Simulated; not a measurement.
# VN3H (0) in a 250-atom cell of C (Fd-3m), part 2 of 2

Aim: the structure, spin and electronic states of VN3H in C (Fd-3m) with charge 0. The model is a cell of 250 host atoms with 1 site emptied, 3 N put on sites of the host and 1 H added.

Plane-wave PAW DFT, PBEsol; relaxation and single points of a defect supercell.

So far. Step 2 (Relaxation, PBEsol): Neighbours of the added atoms: H250: C174 1.08, N126 1.92, N134 1.92 Å.

## (3) Levels and charges at this geometry

Level of this step: plane-wave PAW DFT, PBEsol; single point of a neutral defect supercell on the structure relaxed with PBEsol.

This run also reports how far each state near the gap is spread.

Contents of q0.point/input.yaml:

```yaml
crystal:
  checkpoint: "../q0.relax_smeared.run"
  host: checkpoint
basis:
  ecutwfc: 420
  xc_grid: 2
hamiltonian:
  xc: pbesol
kpoints:
  mp_grid: { grid: [1, 1, 1] }
scf:
  occupations: { method: fermi_dirac, width: 0.01 }
  max_iter: 60
output:
  forces: true
  eigenvalues: true
  charged_corrections:
    epsilon: 5.87
    static_epsilon: 5.87
    defect_position: [0.45, 0.45, 0.45]
  eigenstates: { localisation: true }
  populations: true
  band_densities: [{ bands: [v1, v1] }, { bands: [c1, c1] }]
  write_density: true
  write_potential: true
  volumetric_format: npy
checkpoint:
  read: "../q0.relax_smeared.run"
  write: "../q0.point.run"
  compress: false
  write_wavefunctions: false
  write_every: 100000
```

Run with:

```bash
$ dft run input.yaml --threads 4 --pin off --max-ram 18841MiB --backend cpu --events-out ev --progress --plain --runs-dir out
```

Numbers of over 12 decimals in the logs are rounded to 6 here.

The log of the run:

```text
[...]
Warning: the atoms were moved onto the symmetric positions of the space group found under crystal.symmetry.tolerance 1.0e-5 (fractional; [...]
Warning: at least one further symmetry operation maps every atom of the structure, as the run holds it, onto an atom to within 2.14e-5 (fractional), and is not used: no operation is sought that the atoms, as the run holds them, miss by more than 2.00e-5, [...]
Warning: checkpoint.read: the run can stay near the saved state's solution: 36 site(s) moved relative to the saved geometry (max |Δs| = 1.960e-6 fractional); [...]
crystal.checkpoint: the structure is that of <dir>, a `relax` run, at its step 8: its result, under pbesol at a charge of 0 e; 250 atoms read, 0 with a starting moment; crystal.structure_sha256 for this input is
[...]
Crystal: 250 atoms, lattice volume = 1402.588 Å³
Basis set: ecut = 420 eV, 27317 PW (Γ), exchange–correlation on 180×180×180 points (8 copies of the dense FFT grid, shifted against one another)
Bands: 750, of which v1, the nominal top of the filled ones, is band 500 counted from 1 (499 counted from 0)
Symmetry: 2 space group operations
[...]
k-points: 1
[...]
iter 1 solved again at ethr=1.23e-7 eV; its pass at ethr=3.10e-3 eV (dr2=1.23e-3 eV) is discarded
SCF iter   1: F=—  HF=-61824.506391 eV  |F-HF|=—  |Δ(HF+E_count)|=         —  Δρ=1.13e-6  dr2=1.14e-8  ethr=1.23e-7  ⟨swp⟩=14.0  Hψ=5838  notcnv=0  defer=1
eigensolver tolerance schedule: the retry pair's looser diagonalisation over-reported the residual by 107404.28 of it (diagonalisation noise at an unbounded share of the residual, at the tolerance the schedule requests for it); [...]
[...]
SCF iter   2: F=—  HF=-61824.508885 eV  |F-HF|=—  |Δ(HF+E_count)|=   2.49e-3  Δρ=6.55e-7  dr2=4.00e-9  ethr=1.14e-12  ⟨swp⟩=21.0  Hψ=6390  notcnv=0
SCF iter   3: F=-61824.508885 eV  HF=-61824.508885 eV  |F-HF|=1.67e-10  |Δ(HF+E_count)|=  5.53e-10  Δρ=2.58e-7  dr2=6.83e-10  ethr=1.00e-12  ⟨swp⟩=5.0  Hψ=3449  notcnv=0
SCF 1 converged in 3 iterations: F = -61824.508885 eV  dr2 = 6.83e-10
[...]
SCF converged after 3 iterations
Free energy (F): -61824.508885 eV
[...]
Internal energy: -61824.508885 eV  (E = F + TS)
E sigma→0 (E₀):  -61824.508885 eV
Fermi energy:    15.539885 eV
[...]
--- Forces (eV/Å), atoms counted from 1 ---
  atom   1  C      0.00002260     0.00001657     0.00001657
  atom   2  C     -0.00034104    -0.00011594    -0.00011594
  [... 73 atoms left out ...]
  atom  76  C     -0.00116209     0.00064980     0.00064980
  [... 1 atom left out ...]
  atom  78  C     -0.00105258     0.00061911     0.00070925
  [... 7 atoms left out ...]
  atom  86  C     -0.00105258     0.00070925     0.00061911
  [... 29 atoms left out ...]
  atom 116  C     -0.00003446    -0.00021213     0.00110280
  [... 7 atoms left out ...]
  atom 124  C     -0.00003446     0.00110280    -0.00021213
  atom 125  N     -0.00015434    -0.00068057    -0.00068057
  atom 126  N      0.00074497    -0.00030319    -0.00121470
  [... 7 atoms left out ...]
  atom 134  N      0.00074497    -0.00121470    -0.00030319
  [... 39 atoms left out ...]
  atom 174  C      0.00242221    -0.00150427    -0.00150427
  [... 75 atoms left out ...]
  atom 250  H     -0.00143654     0.00044323     0.00044323
  max |Σ_I F_I| component: 5.39e-6 eV/Å
--- Band table (eV) ---
[...]
--- Löwdin populations: 250 sites ---
  site symbol       q [e]
     0      C      3.9874
     1      C      3.9873
  [... 73 atoms left out ...]
    75      C      3.8926
  [... 1 atom left out ...]
    77      C      3.8926
  [... 7 atoms left out ...]
    85      C      3.8926
  [... 29 atoms left out ...]
   115      C      3.8964
  [... 7 atoms left out ...]
   123      C      3.8964
   124      N      5.1996
   125      N      5.1996
  [... 7 atoms left out ...]
   133      N      5.1996
  [... 39 atoms left out ...]
   173      C      4.1719
  [... 75 atoms left out ...]
   249      H      0.7768
  spilling = 0.003294 (of n_electrons = 1000.000000)
--- Band densities, each state counted as filled ---
  window                                       electrons  max residual (eV)  cut levels
  bands: [v1, v1]                               2.000000             1.7e-9           1
  bands: [c1, c1]                               2.000000             2.2e-5           1
```

It took 67 s on 4 threads of Arm Neoverse V1, shared host; peak memory 2.8 GiB.

States next to the filling edge at the first k-point, on the run's own zero (eigenstates.tsv). The participation number counts the atoms that a state is spread over, of 250; bands count from 0.

```
spin  band  energy (eV)  occupation  participation  largest share on  share
both   494       12.792        2.00           35.9              C174   0.07
both   495       12.984        2.00           27.0              N126   0.13
both   496       12.984        2.00           27.0              N125   0.17
both   497       13.476        2.00          173.4              H250   0.02
both   498       13.615        2.00           41.7              N126   0.10
both   499       13.615        2.00           41.7              N125   0.13
both   500       17.468        0.00          234.4              N125   0.01
both   501       17.468        0.00          234.4              C118   0.01
both   502       17.477        0.00          230.8               C28   0.01
both   503       17.485        0.00          237.7              C108   0.01
both   504       17.485        0.00          237.7               C38   0.01
```

Under PBEsol at the zone centre alone, the highest filled state is spread over 42 of 250 atoms, and the lowest empty one, 3.85 eV above it, is spread over 234 of 250 atoms.

Löwdin populations of the atoms near the centre, and their excess over far atoms of the same element, which can also hold differences between inequivalent host sites (the log counts sites from 0):

```csv
atom,distance from the centre (Å),electrons,excess
H250,0.54,0.777,-
C174,1.63,4.172,0.185
N125,1.67,5.200,-
N134,1.67,5.200,-
N126,1.67,5.200,-
C76,2.50,3.893,-0.095
C86,2.50,3.893,-0.095
C78,2.50,3.893,-0.095
```

Smooth density of the highest filled band in the ac plane at fractional y = 0.450, through the centre, with atoms of C and H within 0.45 Å of it.

Values in units of 1e-2 Å⁻³, 13 rows by 16 columns, each cell a mean:
```
0.4 0.0 0.1 0.5 0.1 0.1 0.5 0.2 0.0 0.1 0.1 0.0 0.1 0.1 0.0 0.2
0.5 0.1 0.1 0.4 0.3 0.1 0.3 0.6 0.0 0.1 0.3 0.0 0.0 0.2 0.0 0.1
0.2 0.3 0.2 0.5 0.2 0.1 0.6 0.5 0.0 0.1 0.2 0.0 0.1 0.2 0.0 0.1
0.2 0.0 0.3 1.5 0.2 0.1 1.3 0.8 0.0 0.1 0.2 0.0 0.1 0.2 0.0 0.0
0.3 0.1 0.1 0.6 0.7 0.3 0.5 0.9 0.1 0.2 0.3 0.0 0.1 0.3 0.0 0.1
0.1 0.0 0.1 0.2 0.2 1.2 4.5 0.8 0.1 0.1 0.1 0.0 0.1 0.1 0.0 0.1
0.3 0.2 0.1 0.5 0.4 0.3 0.8 0.6 0.1 0.1 0.5 0.1 0.1 0.3 0.1 0.1
0.6 0.2 0.4 1.7 0.6 1.1 4.0 0.6 0.0 0.3 0.7 0.1 0.2 0.4 0.1 0.2
0.2 0.0 0.1 0.3 0.1 0.3 1.4 0.7 0.1 0.3 0.3 0.0 0.1 0.2 0.0 0.1
0.3 0.1 0.1 0.4 0.3 0.1 0.7 0.9 0.1 0.1 0.7 0.1 0.1 0.4 0.1 0.1
0.3 0.1 0.1 0.5 0.2 0.1 1.2 0.9 0.1 0.2 0.3 0.1 0.2 0.2 0.0 0.2
0.3 0.1 0.0 0.3 0.1 0.0 0.4 0.4 0.0 0.1 0.2 0.0 0.1 0.4 0.0 0.1
0.3 0.1 0.1 0.4 0.2 0.1 0.5 0.7 0.0 0.1 0.3 0.0 0.1 0.3 0.1 0.1
```
Columns run along a (12.6 Å), rows up along c (12.6 Å). Atoms in or near the plane, at fractional coordinates: C at (0.05, 0.05), C at (0.05, 0.25), C at (0.05, 0.45), C at (0.05, 0.65), C at (0.05, 0.85), C at (0.25, 0.05), C at (0.25, 0.25), C at (0.25, 0.45), C at (0.25, 0.65), C at (0.25, 0.85), C at (0.45, 0.05), C at (0.45, 0.25), C at (0.45, 0.65), C at (0.45, 0.85) and more.

Smooth density of the lowest empty band in the ac plane at fractional y = 0.450, through the centre, with atoms of C and H within 0.45 Å of it.

Ten steps, logarithmic in the rise over the least value, from '0' (0.01 × 1e-3 Å⁻³) to '9' (8.80 × 1e-3 Å⁻³), each cell a mean:
```
86423788776436666654213566776345678
66644566555313665433222345676424444
67875678742125788643344544578875223
56765457752245777764345543357877544
64322234333466665543223542124555666
76666556776666544443312343333334577
65677775788765367654345544565434567
98888888788766689976467876678754568
78767777788677479877668887778876677
65777788645356557745657875776566667
76677778764113246765543343355323335
44577876553100025666433324443344423
55346788765200003456424643566555543
57853555787332011245424774666434666
87775246788676334445532676787433468
76555435788777545665531355566335545
66534676457766367766413554235665666
88753578854666678765424775446787666
57875777653466489854534665665688534
35764588632256558986653332687356542
35666457764235655676655324566435665
77766643676425764455467753566334567
78874333476424776543357873345532334
56664676677335688753347886663455566
```
Columns run along a (12.6 Å), rows up along c (12.6 Å). Atoms in or near the plane, at fractional coordinates: C at (0.05, 0.05), C at (0.05, 0.25), C at (0.05, 0.45), C at (0.05, 0.65), C at (0.05, 0.85), C at (0.25, 0.05), C at (0.25, 0.25), C at (0.25, 0.45), C at (0.25, 0.65), C at (0.25, 0.85), C at (0.45, 0.05), C at (0.45, 0.25), C at (0.45, 0.65), C at (0.45, 0.85) and more.

Electrostatic potential energy in the ac plane at fractional y = 0.450, through the centre, with atoms of C and H within 0.45 Å of it. With pseudopotentials it is smooth inside the atoms' cores, unlike the true potential.

Values in eV, 13 rows by 16 columns, each cell a mean:
```
  0  11   6  -3  10   9  -4   9  10  -4   7  11  -2   4  11   2
-30  -9  11 -21 -19  11 -11 -28   9  -2 -33   6   5 -34  -1  10
 -9 -11  -2  -8 -14   1  -9 -15   1  -9 -14  -2  -8 -11  -6  -5
 -4  10  11  -3   7  12  -2   5  13   2   1  13   6  -2  12   9
-30 -26   7 -18 -37   3 -14 -41   4  -3 -44  -3   2 -39 -13   5
 -2   5   3  -5   5   8   2   7   8  -7   4   8  -6   2   7  -2
-21   0  12 -13  -7  14  15  13  14   1 -20  10   6 -23   6  10
-16 -20  -1 -11 -29   2   8   8   0  -3 -26  -5  -5 -21 -12  -3
  0  12   9  -2  10  10  -1  11  14   2   5  13   3   2  12   6
-33 -18   9 -23 -29   9 -14 -37   7  -1 -42   0   4 -40  -8   8
 -4  -2  -1  -7  -4   2  -8  -3   4  -9  -3   3  -8  -4   0  -5
-12   7  12  -8   2  13  -4  -3  13   1  -8  12   7 -11  10  10
-24 -25   2 -16 -34   3  -9 -38   0  -4 -37  -5  -1 -32 -15   1
```
Columns run along a (12.6 Å; values clipped at the 3rd and 97th percentile), rows up along c (12.6 Å). Atoms in or near the plane, at fractional coordinates: C at (0.05, 0.05), C at (0.05, 0.25), C at (0.05, 0.45), C at (0.05, 0.65), C at (0.05, 0.85), C at (0.25, 0.05), C at (0.25, 0.25), C at (0.25, 0.45), C at (0.25, 0.65), C at (0.25, 0.85), C at (0.45, 0.05), C at (0.45, 0.25), C at (0.45, 0.65), C at (0.45, 0.85) and more.

From the caveats of place-levels on the PBEsol run of this state at the zone centre alone, each cut to its opening words:

- charge 0: its only k-point is the zone centre, where a defect's energies can be off by tenths of an eV or more

## (4) Outcome

| Item | Value |
| --- | --- |
| charge | 0 |
| total moment | none, the run has no spin polarisation |
| energy gained in the first finished relaxation of this state as set up | 15.07 eV, from the start as set up |
| largest displacement from the places given at the start | 0.13 Å |
| atoms nearest to the centre | H 0.54, C 1.63, N 1.67, N 1.67, N 1.67, C 2.50, C 2.50, C 2.50, C 2.50, C 2.51, C 2.51, C 2.51, C 2.51, C 2.51 Å |
| highest filled state at the first k-point | spread over 42 of 250 atoms |
| lowest empty state at the first k-point | 3.85 eV above it, spread over 234 of 250 atoms |

At charge 0 the cell relaxes by 15.07 eV from its start (a figure that depends in part on that start) in its first finished relaxation; after the last one (PBEsol) atoms stand up to 0.13 Å from the places given at the start; at the first k-point the highest filled state is spread over 42 of 250 atoms and the lowest empty one lies 3.85 eV above it. place-levels (PBEsol) holds charge 0 at 0 μB. The energy fell by 15.075 eV from the randomly displaced start; against the sites as typed, N134 ends farthest off, by 0.13 Å, once the mean shift is taken out. Limits: PBEsol makes the gap too small and tends to spread out bound carriers.

[Logs are printed without paths, hosts, clocks, repeated set-up lines and the standing remarks that a program may print on its own settings, such as how far it seeks lower states.]

[Hosts, paths, dates, database ids (printed as entryN), source tags and the programs' standing remarks are cut or masked in the printed files.]

[A defect's name tells the site on which it was built; relaxed atoms can leave that site.]

[For some hosts the program warned that the k-mesh of the response run may be too coarse for force constants and the static dielectric constant; such warnings are not shown here.]
